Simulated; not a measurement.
# ZrO2 (Pca2_1): Ti_Zr, q = 0, part 3 of 3

Aim: the structure, spin and electronic states of Ti_Zr in ZrO2 (Pca2_1) with charge 0. The model is a cell of 96 host atoms with 1 Zr taken out and 1 Ti put in.

Plane-wave PAW DFT, PBEsol; relaxation and single points of a defect supercell.

So far. Step 3 (Levels and charges at this geometry): Under PBEsol at the first k-point of a 2×2×2 shifted mesh, the highest filled state is spread over 41 of 96 atoms, and the lowest empty one, 3.16 eV above it, is spread over 2 of 96 atoms.

### 4. A twin run

Level of this step: plane-wave PAW DFT, PBEsol; relaxation of a defect supercell at fixed charge, one choice changed; PAW set soft_1.

The first relaxation is repeated from another random start, with a change in its input.

Input file q0.try0/input.yaml:

```yaml
crystal:
  lattice:
    - [10.51374464, 0.0, 0.0]
    - [5.25687232, 10.1001496, 0.0]
    - [0.0, 0.0, 10.14110943]
  atoms:
    - { symbol: Zr, position: [0.08243083, 0.86641349, 0.37366261] }
    - { symbol: Zr, position: [0.33243083, 0.36641349, 0.37366261] }
[... 9 atom lines left out ...]
    - { symbol: O, position: [0.45105873, 0.46502243, 0.30429929] }
[... 13 atom lines left out ...]
    - { symbol: Zr, position: [0.33243083, 0.36641349, 0.87366261] }
[... 7 atom lines left out ...]
    - { symbol: O, position: [0.5004575, 0.23094175, 0.75003859] }
[... 1 atom line left out ...]
    - { symbol: O, position: [0.45105873, 0.46502243, 0.80429929] }
[... 5 atom lines left out ...]
    - { symbol: O, position: [0.33391885, 0.46502243, 0.55429929] }
[... 36 atom lines left out ...]
    - { symbol: Ti, position: [0.55115568, 0.36641349, 0.62366261], spin: 2.0 }
[... 5 atom lines left out ...]
    - { symbol: O, position: [0.66608115, 0.53497757, 0.80429929] }
[... 1 atom line left out ...]
    - { symbol: O, position: [0.73139925, 0.26905825, 0.75003859] }
[... 4 atom lines left out ...]
    - { symbol: O, position: [0.7495425, 0.26905825, 0.50003859] }
    - { symbol: O, position: [0.54894127, 0.53497757, 0.55429929] }
[... 1 atom line left out ...]
    - { symbol: O, position: [0.51860075, 0.23094175, 0.50003859] }
    - { symbol: O, position: [0.76860075, 0.73094175, 0.50003859] }
  host:
    repeats: [2, 1, 2]
    atoms:
      - { symbol: Zr, position: [0.16486166, 0.86641349, 0.74732522] }
      - { symbol: Zr, position: [0.66486166, 0.36641349, 0.74732522] }
      # ... 22 more atoms of the perfect host
basis:
  ecutwfc: 420
  xc_grid: 2
hamiltonian:
  xc: pbesol
  pseudopotentials: { kind: paw, paw: { folder: soft_1 }, xc_functional: pbe }
kpoints:
  mp_grid: { grid: [1, 1, 1], shift: [0.25, 0.25, 0.25] }
scf:
  occupations: { method: fermi_dirac, width: 0.01 }
  max_iter: 80
output:
  forces: true
  charged_corrections:
    epsilon: [5.41, 5.73, 5.43]
    static_epsilon: [22.67, 29.02, 27.41]
    defect_position: [0.551156, 0.366413, 0.623663]
relax:
  f_tol: 0.02
  max_steps: 40
  random_displacement: { amplitude: 0.05, seed: 1776 }
magnetization:
  spin_polarized: true
  initial_magnetization: 2
```

Launch:

```sh
dft run input.yaml --threads 8 --pin off --max-ram 22609MiB --backend cpu --events-out ev --progress --plain --runs-dir out
```

Numbers of over 12 decimals in the logs are rounded to 6 here.

Log:

```text
[...]
Crystal: 96 atoms, lattice volume = 1076.888 Å³
Basis set: ecut = 420 eV, 21045 PW (Γ), exchange–correlation on 144×160×144 points (8 copies of the dense FFT grid, shifted against one another)
Bands: 481, of which v1, the nominal top of the filled ones, is band 384 counted from 1 (383 counted from 0)
Symmetry: 1 space group operations
k-points: 1
[...]
Starting moments: Σ|m| = 2 μB on 1 of 96 sites
[...]
SCF iter   1: F=—  HF=-166527.403317 eV  |F-HF|=—  |Δ(HF+E_count)|=         —  Δρ=3.36e-2 (↑3.36e-2 ↓2.89e-2)  dr2=2.94e1  dr2_m=2.48e0  M=0.000 μB ∫|m|=0.497 μB  β_m=0.30  ethr=3.10e-3  ⟨swp⟩=5.0  Hψ=3052  notcnv=0  defer=126
[...]
spin=Collinear: Resta preconditioning applied to the charge; magnetization (m = ρ↑ − ρ↓) channel mixes plain (no charge-response kernel on spin).
SCF iter   2: F=—  HF=-166526.017539 eV  |F-HF|=—  |Δ(HF+E_count)|=    1.39e0  Δρ=2.29e-2 (↑2.29e-2 ↓2.21e-2)  dr2=1.37e1  dr2_m=1.18e0  M=0.000 μB ∫|m|=0.531 μB  β_m=0.30  ethr=3.10e-3  ⟨swp⟩=2.0  Hψ=1118  notcnv=0  defer=184
[...]
SCF iter   7: F=—  HF=-166525.308291 eV  |F-HF|=—  |Δ(HF+E_count)|=   3.51e-2  Δρ=2.64e-3 (↑2.64e-3 ↓2.53e-3)  dr2=2.69e-3  dr2_m=6.52e-2  M=0.000 μB ∫|m|=0.193 μB  β_m=0.30  ethr=3.87e-6  ⟨swp⟩=3.0  Hψ=1556  notcnv=0  defer=185
[...]
spin-set hold released at iteration 7 (site moments contracting): the magnetisation degrees of freedom join the quasi-Newton model from the next iteration; the mixer history was flushed
SCF iter   8: F=—  HF=-166525.320216 eV  |F-HF|=—  |Δ(HF+E_count)|=   1.19e-2  Δρ=1.96e-3 (↑1.96e-3 ↓1.96e-3)  dr2=1.30e-3  dr2_m=3.75e-2  M=0.000 μB ∫|m|=0.157 μB  β_m=0.65  ethr=3.50e-7  ⟨swp⟩=2.0  Hψ=1739  notcnv=0  defer=185
[...]
SCF iter  13: F=-166525.335034 eV  HF=-166525.335034 eV  |F-HF|=3.14e-9  |Δ(HF+E_count)|=   5.32e-6  Δρ=3.90e-6 (↑2.18e-6 ↓3.90e-6)  dr2=1.47e-7  dr2_m=6.82e-8  M=0.000 μB ∫|m|=0.000 μB  ethr=1.30e-9  ⟨swp⟩=1.0  Hψ=2259  notcnv=0
WARN: the starting moments were not kept: the SCF closed with an absolute magnetisation of 4.8e-4 μB, where they sum to 2 μB in size (1 site). That is at most 0.1 of that sum. [...]
SCF 1 converged in 13 iterations: F = -166525.335034 eV  dr2 = 1.47e-7
[...]
relax step   1: F+E_penalty+E_count = -166525.33503399 eV  Δ(F+E_penalty+E_count) = +0.000e0 eV  max|allowed force component| = 1.510e0 eV/Å  Δτ_max = 0.0000 Å  (13 SCF iters, dr2 threshold 1.00e-5 eV, accepted)
[...]
relax step   2: F+E_penalty+E_count = -166526.95219603 eV  Δ(F+E_penalty+E_count) = -1.617e0 eV  max|allowed force component| = 9.242e-1 eV/Å  Δτ_max = 0.1228 Å  (7 SCF iters, dr2 threshold 1.00e-4 eV, accepted)
[...]
relax step   5: F+E_penalty+E_count = -166527.63323224 eV  Δ(F+E_penalty+E_count) = -6.960e-2 eV  max|allowed force component| = 2.264e-1 eV/Å  Δτ_max = 0.1003 Å  (7 SCF iters, dr2 threshold 1.95e-5 eV, accepted)
[...]
relax step   7: F+E_penalty+E_count = -166527.64220254 eV  Δ(F+E_penalty+E_count) = -8.102e-4 eV  max|allowed force component| = 1.857e-2 eV/Å  Δτ_max = 0.0187 Å  (8 SCF iters, accepted)
NSCF: frozen V_eff on 1 k-points
[...]
SCF converged after 8 iterations
Magnetization: 0.0000 μB (384.0000 up, 384.0000 down)
Absolute magnetization: 0.0000 μB (∫|ρ↑−ρ↓|, with the PAW one-centre terms)
[...]
Per-site moments (μB) at R_I (Å): [(9.606022308389532e-10, 0.837477), (2.5296867415411733e-9, 0.840164), (-1.1125928307418395e-9, 0.838955), [... 93 left out ...]
Free energy (F): -166527.642203 eV
[...]
Internal energy: -166527.642203 eV  (E = F + TS)
E sigma→0 (E₀):  -166527.642203 eV
Fermi energy:    12.506218 eV
[...]
--- Forces (eV/Å), atoms counted from 1 ---
  atom   1  Zr     0.00073360    -0.00000506    -0.00078129
  atom   2  Zr     0.00225221     0.00058429     0.00796720
  [... 23 atoms left out ...]
  atom  26  Zr     0.01103470    -0.00779270    -0.01091348
  [... 7 atoms left out ...]
  atom  34  O      0.00175443     0.00938571    -0.00595582
  [... 1 atom left out ...]
  atom  36  O     -0.00061122    -0.00752054    -0.01856607
  [... 5 atoms left out ...]
  atom  42  O      0.00947664    -0.00595621     0.00213794
  [... 36 atoms left out ...]
  atom  79  Ti    -0.01825778    -0.01473891     0.01515125
  [... 5 atoms left out ...]
  atom  85  O      0.00334820     0.00274001    -0.00042694
  [... 1 atom left out ...]
  atom  87  O     -0.00089367     0.00139163    -0.00576226
  [... 4 atoms left out ...]
  atom  92  O     -0.00898101    -0.00038094     0.00893973
  atom  93  O      0.01072447     0.00457020    -0.00487939
  [... 1 atom left out ...]
  atom  95  O     -0.00356462     0.00532443     0.00184353
  [... 1 atom left out ...]
  max |Σ_I F_I| component: 2.84e-5 eV/Å
--- Band table (eV) ---
[...]
--- Relaxed structure (7 steps of the walk, 7 accepted, 0 SCFs on fresh bases) ---
  F+E_penalty+E_count = -166527.64220254 eV   max|allowed force component| = 1.857e-2 eV/Å
  atoms:
    - { symbol: Zr, position: [0.081290, 0.867346, 0.374142] }
    - { symbol: Zr, position: [0.334025, 0.366953, 0.377005] }
    [... 23 atoms left out ...]
    - { symbol: Zr, position: [0.332160, 0.366127, 0.872471] }
    [... 7 atoms left out ...]
    - { symbol: O, position: [0.498555, 0.232477, 0.750678] }
    [... 1 atom left out ...]
    - { symbol: O, position: [0.452715, 0.464314, 0.795237] }
    [... 5 atoms left out ...]
    - { symbol: O, position: [0.338034, 0.463330, 0.558442] }
    [... 36 atoms left out ...]
    - { symbol: Ti, position: [0.543264, 0.372865, 0.626770] }
    [... 5 atoms left out ...]
    - { symbol: O, position: [0.665576, 0.537367, 0.807237] }
    [... 1 atom left out ...]
    - { symbol: O, position: [0.721993, 0.274977, 0.742232] }
    [... 4 atoms left out ...]
    - { symbol: O, position: [0.755564, 0.265234, 0.496189] }
    - { symbol: O, position: [0.553300, 0.519474, 0.558917] }
    [... 1 atom left out ...]
    - { symbol: O, position: [0.522807, 0.239078, 0.506070] }
    [... 1 atom left out ...]
```

The job ended after 4.6 min (8 threads of Arm Neoverse V2, shared host; peak memory 5.3 GiB).

The change under test: free moment. Keys that steer the run, such as step limits, occupations and the start, can differ too, as the input shows.

Step by step:

| step | energy less that of the first step (eV) | largest force component (eV/Å) |
| --- | --- | --- |
| 1 | 0.0000 | 1.5100 |
| 2 | -1.6172 | 0.9242 |
| 3 | -2.1193 | 0.4548 |
| 4 | -2.2286 | 0.2835 |
| 5 | -2.2982 | 0.2264 |
| 6 | -2.3064 | 0.0482 |
| 7 | -2.3072 | 0.0186 |

The atoms that moved most (Å, from the sites as typed, ahead of the random displacement):

| atom | dx | dy | dz | length |
| --- | --- | --- | --- | --- |
| O93 | -0.035 | -0.156 | 0.048 | 0.167 |
| O95 | 0.088 | 0.083 | 0.062 | 0.136 |
| O87 | -0.067 | 0.060 | -0.078 | 0.119 |
| O36 | 0.015 | -0.006 | -0.091 | 0.092 |
| Ti79 | -0.048 | 0.066 | 0.033 | 0.088 |
| O91 | 0.006 | -0.079 | 0.020 | 0.082 |
| O92 | 0.044 | -0.038 | -0.038 | 0.069 |
| O18 | 0.020 | 0.024 | -0.052 | 0.060 |

With the change (free moment) the relaxation ends 0.000 eV above the first, level with it.

From the caveats of place-levels on the PBEsol run of this state at a 2×2×2 shifted mesh, each cut to its opening words:

- charge 0: its displacements don't fall off away from the defect: farther atoms stand 0.011 Å off the host's places

The relaxation ends 24 meV an atom lower than the displaced start, with a largest force component of 0.019 eV/Å. No moment survives the cycle: this start ends non-magnetic.

### 5. Results

| Property | Result |
| --- | --- |
| charge | 0 |
| total moment | none, the run has no spin polarisation |
| energy gained in the first finished relaxation of this state as set up | 2.36 eV, from the randomly displaced start |
| largest displacement from the ideal sites | 0.17 Å |
| neighbours of Ti79 | O 1.86, O 2.00, O 2.03, O 2.04, O 2.05, O 2.25 Å |
| move of Ti79 off its site | 0.09 Å |
| highest filled state at the first k-point | spread over 41 of 96 atoms |
| lowest empty state at the first k-point | 3.16 eV above it, spread over 2 of 96 atoms |

**Reading.** At charge 0 the cell relaxes by 2.36 eV from its start (a figure that depends in part on that start) in its first finished relaxation; after the last one (PBEsol) atoms stand up to 0.17 Å from the ideal sites; at the first k-point the highest filled state is spread over 41 of 96 atoms and the lowest empty one lies 3.16 eV above it. place-levels (PBEsol) holds charge 0 at 0 μB, and puts (0/−1) at 3.24 eV above the valence top, with a gap of 3.86 eV. The energy fell by 2.361 eV from the randomly displaced start; against the sites as typed, O93 ends farthest off, by 0.17 Å, once the mean shift is taken out. With the change (free moment) the relaxation ends 0.000 eV above the first, level with it. Limits: PBEsol makes the gap too small and tends to spread out bound carriers.

[Logs are printed without paths, hosts, clocks, repeated set-up lines and the standing remarks that a program may print on its own settings, such as how far it seeks lower states.]

[Hosts, paths, dates, database ids (printed as entryN), source tags and the programs' standing remarks are cut or masked in the printed files.]

[A defect's name tells the site on which it was built; relaxed atoms can leave that site.]

[For some hosts the program warned that the k-mesh of the response run may be too coarse for force constants and the static dielectric constant; such warnings are not shown here.]
